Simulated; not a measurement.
# V_S in K2S (Fm-3m): charge-transition levels and formation energies

Aim: at which Fermi levels does V_S in K2S (Fm-3m) change its charge? The model is a cell of 24 host atoms with 1 S taken out.

Method: place-levels on PBE0 runs: charge-transition levels and formation energies with image-charge correction and potential alignment at the atomic sites.

In doubt: a hybrid run on one k-point (in some of the runs), which bears on gaps, levels and energies.

### Step 1. The starting structure

The cell holds 23 atoms: 16 K and 7 S. Its edges and angles: a = 10.373 Å, b = 10.373 Å, c = 10.373 Å, α = 60.0°, β = 60.0°, γ = 60.0°. It derives from K2S (space group Fm-3m). Nearest the centre at fractional (0.500, 0.500, 0.500): K7 at 3.18 Å, K11 at 3.18 Å, K13 at 3.18 Å, K17 at 3.18 Å, K20 at 3.18 Å, K23 at 3.18 Å, K4 at 3.18 Å, K1 at 3.18 Å.

Structure file:

```xyz
23
Lattice="0.0000 7.3348 7.3348 7.3348 0.0000 7.3348 7.3348 7.3348 0.0000" Properties=species:S:1:pos:R:3 pbc="T T T"
K     5.5011    5.5011    5.5011
K     1.8337    1.8337    1.8337
S     0.0000    0.0000    0.0000
K     9.1685    9.1685    5.5011
K     5.5011    5.5011    1.8337
S     3.6674    3.6674    0.0000
K     9.1685    5.5011    9.1685
K     5.5011    1.8337    5.5011
S     3.6674    0.0000    3.6674
K    12.8360    9.1685    9.1685
K     9.1685    5.5011    5.5011
S     7.3348    3.6674    3.6674
K     5.5011    9.1685    9.1685
K     1.8337    5.5011    5.5011
S     0.0000    3.6674    3.6674
K     9.1685   12.8360    9.1685
K     5.5011    9.1685    5.5011
S     3.6674    7.3348    3.6674
K     9.1685    9.1685   12.8360
K     5.5011    5.5011    9.1685
S     3.6674    3.6674    7.3348
K    12.8360   12.8360   12.8360
K     9.1685    9.1685    9.1685
```

The host's dielectric constants go in as inputs: 3.16 for the electrons alone, 6.15 with the ions, from a response run on this crystal (DFPT, PBEsol) at that run's own cell.

The cell's shortest repeat is 10.4 Å.

### Step 2. The runs of each charge state

Levels follow from differences of total energies between charge states.

The cell holds 1 electron fewer than the neutral one, with a uniform background that keeps it neutral on the whole. The electron count is odd, so at least one spin is unpaired; this run locks the moment at 1 μB.

One state's input; the others differ in charge, spin, start and seed, and in occupations where the table says so.

Input file qp1_M1.ideal/input.yaml:

```yaml
crystal:
  lattice:
    - [0.0, 3.6674175, 3.6674175]
    - [3.6674175, 0.0, 3.6674175]
    - [3.6674175, 3.6674175, 0.0]
  atoms:
    - { symbol: K, position: [0.75, 0.75, 0.75] }
    - { symbol: K, position: [0.25, 0.25, 0.25] }
    - { symbol: S, position: [0.0, 0.0, 0.0] }
  supercell: [2, 2, 2]
  defects: [{ vacancy: 23 }]
total_charge: 1
basis:
  ecutwfc: 420
  xc_grid: 2
hamiltonian:
  xc: pbesol
kpoints:
  mp_grid: { grid: [1, 1, 1] }
magnetization:
  spin_polarized: true
  initial_magnetization: 1
  spin_locking: { lock_magnetization: hard }
scf:
  occupations: { method: fermi_dirac, width: 0.01 }
  max_iter: 100
output:
  forces: true
  charged_corrections:
    epsilon: 3.16
    static_epsilon: 6.15
    defect_position: [0.5, 0.5, 0.5]
  eigenvalues: true
checkpoint:
  write: "../qp1_M1.ideal.run"
  compress: false
  write_wavefunctions: false
  write_every: 100000
```

Run with:

```bash
$ dft run input.yaml --threads 4 --pin off --max-ram 9420MiB --backend cpu --events-out ev --progress --plain --runs-dir out
```

Exact exchange opens the gap and lessens the self-interaction that spreads bound carriers; this run is a single point, since a relaxation would cost many times more.

The run of this state that the levels use, under PBE0:

Input file qp1_M1.hyb/input.yaml:

```yaml
crystal:
  checkpoint: "../qp1_M1.relax.run"
  host: checkpoint
total_charge: 1
basis:
  ecutwfc: 420
  xc_grid: 2
hamiltonian:
  xc: pbe0
kpoints:
  mp_grid: { grid: [1, 1, 1] }
magnetization:
  spin_polarized: true
  initial_magnetization: 1
  spin_locking: { lock_magnetization: hard }
scf:
  occupations: { method: fixed }
  max_iter: 100
output:
  forces: true
  charged_corrections:
    epsilon: 3.16
    static_epsilon: 6.15
    defect_position: [0.5, 0.5, 0.5]
  eigenvalues: true
  eigenstates: { localisation: true }
  populations: true
  efg: {}
  write_density: true
  write_potential: true
  volumetric_format: npy
checkpoint:
  read: "../qp1_M1.relax.run"
  write: "../qp1_M1.hyb.run"
  compress: false
  write_wavefunctions: false
  write_every: 100000
```

First single points under PBEsol at the zone centre alone; times on 4 threads of Arm Neoverse V2, shared host:

```csv
charge,moment (μB),occupations,outcome,time
0,0,fermi-dirac,converged,2 s
+1,1,fermi-dirac,converged,4.3 s
+2,0,fermi-dirac,converged,3.2 s
```

Relaxations under PBEsol at the zone centre alone; times on 4 threads of Arm Neoverse V2, shared host:

| charge | moment (μB) | occupations | outcome | steps | largest displacement against the far atoms (Å) | time |
| --- | --- | --- | --- | --- | --- | --- |
| 0 | 0 | fixed | converged | 4 | 0.16 | 5.5 s |
| +1 | 1 | fixed | converged | 4 | 0.23 | 12 s |
| +2 | 0 | fixed | converged | 4 | 0.37 | 7.4 s |

Single points under PBE0 at the zone centre alone; times on 4 threads of Arm Neoverse V2, shared host:

| charge | moment (μB) | occupations | outcome | time |
| --- | --- | --- | --- | --- |
| 0 | 0 | fixed | converged | 19 s |
| +1 | 1 | fixed | converged | 48 s |
| +2 | 0 | fixed | converged | 17 s |

Distances (Å) from the ideal centre to the nearest atoms after relaxation with PBEsol:

| charge | moment (μB) | 1. | 2. | 3. | 4. | 5. | 6. |
| --- | --- | --- | --- | --- | --- | --- | --- |
| 0 | 0 | K 3.33 | K 3.33 | K 3.33 | K 3.33 | K 3.33 | K 3.33 |
| +1 | 1 | K 3.39 | K 3.39 | K 3.39 | K 3.40 | K 3.40 | K 3.40 |
| +2 | 0 | K 3.53 | K 3.54 | K 3.54 | K 3.55 | K 3.55 | K 3.55 |

### Step 3. Levels against the band edges, PBEsol, the zone centre alone

Input file levels.ideal.yaml:

```yaml
host:
  run: host.ideal.run
states: [q0.ideal.run, qp1_M1.ideal.run, qp2.ideal.run]
chemical_potentials:
  S:
    energy: -884.879081
    dataset: "<sha256 of the dataset>"
```

Run with:

```bash
$ dft place-levels levels.ideal.yaml -- --threads 4 --pin off --max-ram 9420MiB
```

Numbers of over 12 decimals in the logs are rounded to 6 here.

What it wrote:

```text
(+2/+1) 0.243 eV beneath the valence edge (-1.703 eV without the band-filling correction), in the valence band; its two readings part by 0.042 eV
(+1/0) 0.560 eV above the valence edge, 1.764 eV under the conduction edge; its two readings part by 0.024 eV
formation energy of charge +2: +2.746 eV with the Fermi level at the valence edge
formation energy of charge +1: +2.502 eV with the Fermi level at the valence edge
formation energy of charge 0: +3.063 eV with the Fermi level at the valence edge
  edges by pbesol, gap 2.324 eV; the host is sampled to repeats of 10.37 Å
[... the lines on each state left out ...]
```

Elapsed: 0.07 s, on 4 threads of Arm Neoverse V2, shared host.

Under PBEsol the gap is 2.32 eV, (+2/+1) -0.24 (outside the gap) (with band filling), (+1/0) 0.56 eV.

### Step 4. Levels against the band edges, PBEsol, the zone centre alone

levels.relax.yaml is levels.ideal.yaml with these lines changed:

```diff
-  run: host.ideal.run
-states: [q0.ideal.run, qp1_M1.ideal.run, qp2.ideal.run]
+  run: host.relax.run
+states: [q0.relax.run, qp1_M1.relax.run, qp2.relax.run]
```

Run with:

```bash
$ dft place-levels levels.relax.yaml -- --threads 4 --pin off --max-ram 9420MiB
```

What it wrote:

```text
(+2/+1) 0.043 eV above the valence edge, 2.281 eV under the conduction edge
(+1/0) 1.146 eV above the valence edge, 1.179 eV under the conduction edge
formation energy of charge +2: +1.687 eV with the Fermi level at the valence edge
formation energy of charge +1: +1.730 eV with the Fermi level at the valence edge
formation energy of charge 0: +2.876 eV with the Fermi level at the valence edge
  edges by pbesol, gap 2.324 eV; the host is sampled to repeats of 10.37 Å
[... the lines on each state left out ...]
```

Wall time 0.08 s (4 threads of Arm Neoverse V2, shared host).

Under PBEsol the gap is 2.32 eV, (+2/+1) 0.04, (+1/0) 1.15 eV.

### Step 5. Levels against the band edges, PBEsol, one point at (¼, ¼, ¼)

The energy is taken again at one point at (¼, ¼, ¼), on the same structure.

qp1_M1.quarter/input.yaml, as its differences from qp1_M1.hyb/input.yaml of step 2:

```diff
@@ -8,5 +8,5 @@
 hamiltonian:
-  xc: pbe0
+  xc: pbesol
 kpoints:
-  mp_grid: { grid: [1, 1, 1] }
+  mp_grid: { grid: [1, 1, 1], shift: [0.25, 0.25, 0.25] }
 magnetization:
@@ -33,3 +33,3 @@
   read: "../qp1_M1.relax.run"
-  write: "../qp1_M1.hyb.run"
+  write: "../qp1_M1.quarter.run"
   compress: false
```

Elapsed: 13 s, on 4 threads; peak memory 1.3 GiB.

levels.quarter.yaml is levels.relax.yaml with these lines changed:

```diff
-  run: host.relax.run
-states: [q0.relax.run, qp1_M1.relax.run, qp2.relax.run]
+  run: host.quarter.run
+states: [q0.quarter.run, qp1_M1.quarter.run, qp2.quarter.run]
+geometry_from:
+  q0.quarter.run: q0.relax.run
+  qp1_M1.quarter.run: qp1_M1.relax.run
+  qp2.quarter.run: qp2.relax.run
```

Run with:

```bash
$ dft place-levels levels.quarter.yaml -- --threads 4 --pin off --max-ram 9420MiB
```

What it wrote:

```text
(+2/+1) 0.272 eV above the valence edge, 2.062 eV under the conduction edge
(+1/0) 1.463 eV above the valence edge, 0.871 eV under the conduction edge
formation energy of charge +2: +1.643 eV with the Fermi level at the valence edge
formation energy of charge +1: +1.915 eV with the Fermi level at the valence edge
formation energy of charge 0: +3.377 eV with the Fermi level at the valence edge
  edges by pbesol, gap 2.334 eV; the host is sampled to repeats of 10.37 Å
[... the lines on each state left out ...]
```

The job ended after 0.12 s (4 threads of Arm Neoverse V2, shared host).

Under PBEsol the gap is 2.33 eV, (+2/+1) 0.27, (+1/0) 1.46 eV; the stage before (PBEsol, at other k-points) gave a gap of 2.32 eV and levels within 0.32 eV of these.

### Step 6. A changed set-up

The levels are placed again with one choice changed, to see how much they rest on it.

levels.quarter.try.yaml is levels.quarter.yaml with these lines changed:

```diff
+epsilon: 1.0001
+static_epsilon: 1.0001
```

Run with:

```bash
$ dft place-levels levels.quarter.try.yaml -- --threads 4 --pin off --max-ram 9420MiB
```

What it wrote:

```text
[...]
(+1/0) 0.193 eV above the valence edge, 2.141 eV under the conduction edge
formation energy of charge +2: +3.723 eV with the Fermi level at the valence edge
formation energy of charge +1: +3.184 eV with the Fermi level at the valence edge
formation energy of charge 0: +3.377 eV with the Fermi level at the valence edge
  edges by pbesol, gap 2.334 eV; the host is sampled to repeats of 10.37 Å
[... the lines on each state left out ...]
```

Elapsed: 0.11 s, on 4 threads of Arm Neoverse V2, shared host.

The change: no screening of the image charge.

Levels in eV above the valence top; the changed ones are not the defect's:

|  | gap (eV) | (+2/+1) | (+1/0) |
| --- | --- | --- | --- |
| changed | 2.33 | -0.54 | 0.19 |
| as set up | 2.33 | 0.27 | 1.46 |

The largest shift is 1.27 eV, band-filling terms included.

### Step 7. place-levels, PBEsol, a 2×2×2 shifted mesh

The energy is taken again at a 2×2×2 shifted mesh, on the same structure.

Input file qp1_M1.mesh/input.yaml:

```yaml
crystal:
  checkpoint: "../qp1_M1.relax.run"
  host: checkpoint
total_charge: 1
basis:
  ecutwfc: 420
  xc_grid: 2
hamiltonian:
  xc: pbesol
kpoints:
  mp_grid: { grid: [2, 2, 2], shift: [0.5, 0.5, 0.5] }
magnetization:
  spin_polarized: true
  initial_magnetization: 1
  spin_locking: { lock_magnetization: hard }
scf:
  occupations: { method: fixed }
  max_iter: 100
output:
  forces: true
  charged_corrections:
    epsilon: 3.16
    static_epsilon: 6.15
    defect_position: [0.5, 0.5, 0.5]
  eigenvalues: true
checkpoint:
  read: "../qp1_M1.relax.run"
  write: "../qp1_M1.mesh.run"
  compress: false
  write_wavefunctions: false
  write_every: 100000
```

It took 35 s on 4 threads; peak memory 2.1 GiB; 2.3 min of CPU time.

Input file levels.mesh.yaml:

```yaml
host:
  run: host.mesh.run
states: [q0.mesh.run, qp1_M1.mesh.run, qp2.mesh.run]
geometry_from:
  q0.mesh.run: q0.relax.run
  qp1_M1.mesh.run: qp1_M1.relax.run
  qp2.mesh.run: qp2.relax.run
chemical_potentials:
  S:
    energy: -884.879081
    dataset: "<sha256 of the dataset>"
```

Run with:

```bash
$ dft place-levels levels.mesh.yaml -- --threads 4 --pin off --max-ram 9420MiB
```

What it wrote:

```text
(+2/+1) 0.485 eV above the valence edge, 1.864 eV under the conduction edge
(+1/0) 1.856 eV above the valence edge, 0.493 eV under the conduction edge
formation energy of charge +2: +1.618 eV with the Fermi level at the valence edge
formation energy of charge +1: +2.103 eV with the Fermi level at the valence edge
formation energy of charge 0: +3.959 eV with the Fermi level at the valence edge
  edges by pbesol, gap 2.349 eV; the host is sampled to repeats of 20.75 Å
[... the lines on each state left out ...]
```

Elapsed: 0.12 s, on 4 threads.

Under PBEsol the gap is 2.35 eV, (+2/+1) 0.48, (+1/0) 1.86 eV.

### Step 8. Levels against the band edges, PBEsol, a 2×2×2 Γ-centred mesh

The energy is taken again at a 2×2×2 Γ-centred mesh, on the same structure.

qp1_M1.mesh0/input.yaml, as its differences from qp1_M1.mesh/input.yaml of step 7:

```diff
@@ -10,3 +10,3 @@
 kpoints:
-  mp_grid: { grid: [2, 2, 2], shift: [0.5, 0.5, 0.5] }
+  mp_grid: { grid: [2, 2, 2] }
 magnetization:
@@ -27,3 +27,3 @@
   read: "../qp1_M1.relax.run"
-  write: "../qp1_M1.mesh.run"
+  write: "../qp1_M1.mesh0.run"
   compress: false
```

Run time: 28 s. Hardware: 4 threads; peak memory 2.6 GiB; 1.8 min of CPU time.

Input file levels.mesh0.yaml:

```yaml
host:
  run: host.mesh0.run
states: [q0.mesh0.run, qp1_M1.mesh0.run, qp2.mesh0.run]
geometry_from:
  q0.mesh0.run: q0.relax.run
  qp1_M1.mesh0.run: qp1_M1.relax.run
  qp2.mesh0.run: qp2.relax.run
chemical_potentials:
  S:
    energy: -884.879081
    dataset: "<sha256 of the dataset>"
```

Run with:

```bash
$ dft place-levels levels.mesh0.yaml -- --threads 4 --pin off --max-ram 9420MiB
```

What it wrote:

```text
(+2/+1) 0.489 eV above the valence edge, 1.860 eV under the conduction edge
(+1/0) 1.897 eV above the valence edge, 0.451 eV under the conduction edge
formation energy of charge +2: +1.620 eV with the Fermi level at the valence edge
formation energy of charge +1: +2.109 eV with the Fermi level at the valence edge
formation energy of charge 0: +4.006 eV with the Fermi level at the valence edge
  edges by pbesol, gap 2.348 eV; the host is sampled to repeats of 20.75 Å
[... the lines on each state left out ...]
```

Run time: 0.12 s. Hardware: 4 threads.

Under PBEsol the gap is 2.35 eV, (+2/+1) 0.49, (+1/0) 1.90 eV; the stage before (PBEsol, at other k-points) gave a gap of 2.35 eV and levels within 0.04 eV of these.

### Step 9. A changed set-up

The levels are placed again with one choice changed, to see how much they rest on it.

levels.mesh0.try.yaml is levels.mesh0.yaml with these lines changed:

```diff
+epsilon: 3.16
+static_epsilon: 3.16
```

Run with:

```bash
$ dft place-levels levels.mesh0.try.yaml -- --threads 4 --pin off --max-ram 9420MiB
```

What it wrote:

```text
(+2/+1) 0.210 eV beneath the valence edge, in the valence band
(+1/0) 1.664 eV above the valence edge, 0.684 eV under the conduction edge
formation energy of charge +2: +2.552 eV with the Fermi level at the valence edge
formation energy of charge +1: +2.342 eV with the Fermi level at the valence edge
formation energy of charge 0: +4.006 eV with the Fermi level at the valence edge
  edges by pbesol, gap 2.348 eV; the host is sampled to repeats of 20.75 Å
[... the lines on each state left out ...]
```

It took 0.12 s on 4 threads of Arm Neoverse V2, shared host.

The change: the electronic dielectric constant for relaxed ions.

Levels in eV above the valence top; the changed ones are not the defect's:

|  | gap (eV) | (+2/+1) | (+1/0) |
| --- | --- | --- | --- |
| changed | 2.35 | -0.21 | 1.66 |
| as set up | 2.35 | 0.49 | 1.90 |

The largest shift is 0.70 eV.

### Step 10. Levels against the band edges, PBEsol, a 3×3×3 Γ-centred mesh

The energy is taken again at a 3×3×3 Γ-centred mesh, on the same structure.

qp1_M1.mesh3/input.yaml, as its differences from qp1_M1.mesh0/input.yaml of step 8:

```diff
@@ -10,3 +10,3 @@
 kpoints:
-  mp_grid: { grid: [2, 2, 2] }
+  mp_grid: { grid: [3, 3, 3] }
 magnetization:
@@ -27,3 +27,3 @@
   read: "../qp1_M1.relax.run"
-  write: "../qp1_M1.mesh0.run"
+  write: "../qp1_M1.mesh3.run"
   compress: false
```

Elapsed: 1.9 min, on 4 threads; peak memory 3.1 GiB.

Input file levels.mesh3.yaml:

```yaml
host:
  run: host.mesh3.run
states: [q0.mesh3.run, qp1_M1.mesh3.run, qp2.mesh3.run]
geometry_from:
  q0.mesh3.run: q0.relax.run
  qp1_M1.mesh3.run: qp1_M1.relax.run
  qp2.mesh3.run: qp2.relax.run
chemical_potentials:
  S:
    energy: -884.879081
    dataset: "<sha256 of the dataset>"
```

Run with:

```bash
$ dft place-levels levels.mesh3.yaml -- --threads 4 --pin off --max-ram 9420MiB
```

What it wrote:

```text
(+2/+1) 0.485 eV above the valence edge, 1.864 eV under the conduction edge
(+1/0) 1.852 eV above the valence edge, 0.496 eV under the conduction edge
formation energy of charge +2: +1.618 eV with the Fermi level at the valence edge
formation energy of charge +1: +2.103 eV with the Fermi level at the valence edge
formation energy of charge 0: +3.955 eV with the Fermi level at the valence edge
  edges by pbesol, gap 2.348 eV; the host is sampled to repeats of 31.12 Å
[... the lines on each state left out ...]
```

Run time: 0.12 s. Hardware: 4 threads.

Under PBEsol the gap is 2.35 eV, (+2/+1) 0.48, (+1/0) 1.85 eV.

### Step 11. What a wrong or other choice does

In this try the input is made faulty on purpose, to show what that does.

Another version of the file is tried.

levels.mesh3.try.yaml is levels.mesh3.yaml with these lines changed:

```diff
+defect_position:
+  qp1_M1.mesh3.run: [0.8, 0.8, 0.8]
+  qp2.mesh3.run: [0.8, 0.8, 0.8]
```

Run with:

```bash
$ dft place-levels levels.mesh3.try.yaml -- --threads 4 --pin off --max-ram 9420MiB
```

What it wrote:

```text
Error: states: the alignment at the far atoms does not stand for every charged run (states[1] (qp1_M1.mesh3.run): no potential alignment: what the cell's atoms and the host's sites leave over but for strayed atoms and the sites that these left (strays [...]
```

The job ended after 0.12 s (4 threads of Arm Neoverse V2, shared host).

The change: the charge placed away from the defect.

The command refused this file.

[end of part 1 of 2]

[Logs are printed without paths, hosts, clocks, repeated set-up lines and the standing remarks that a program may print on its own settings, such as how far it seeks lower states.]

[Hosts, paths, dates, database ids (printed as entryN), source tags and the programs' standing remarks are cut or masked in the printed files.]

[Where a table of states has a column of steps, it counts the stored structures, which are thinned; the runs took as many ionic steps or more.]

[A defect's name tells the site on which it was built; relaxed atoms can leave that site.]

[For some hosts the program warned that the k-mesh of the response run may be too coarse for force constants and the static dielectric constant; such warnings are not shown here.]
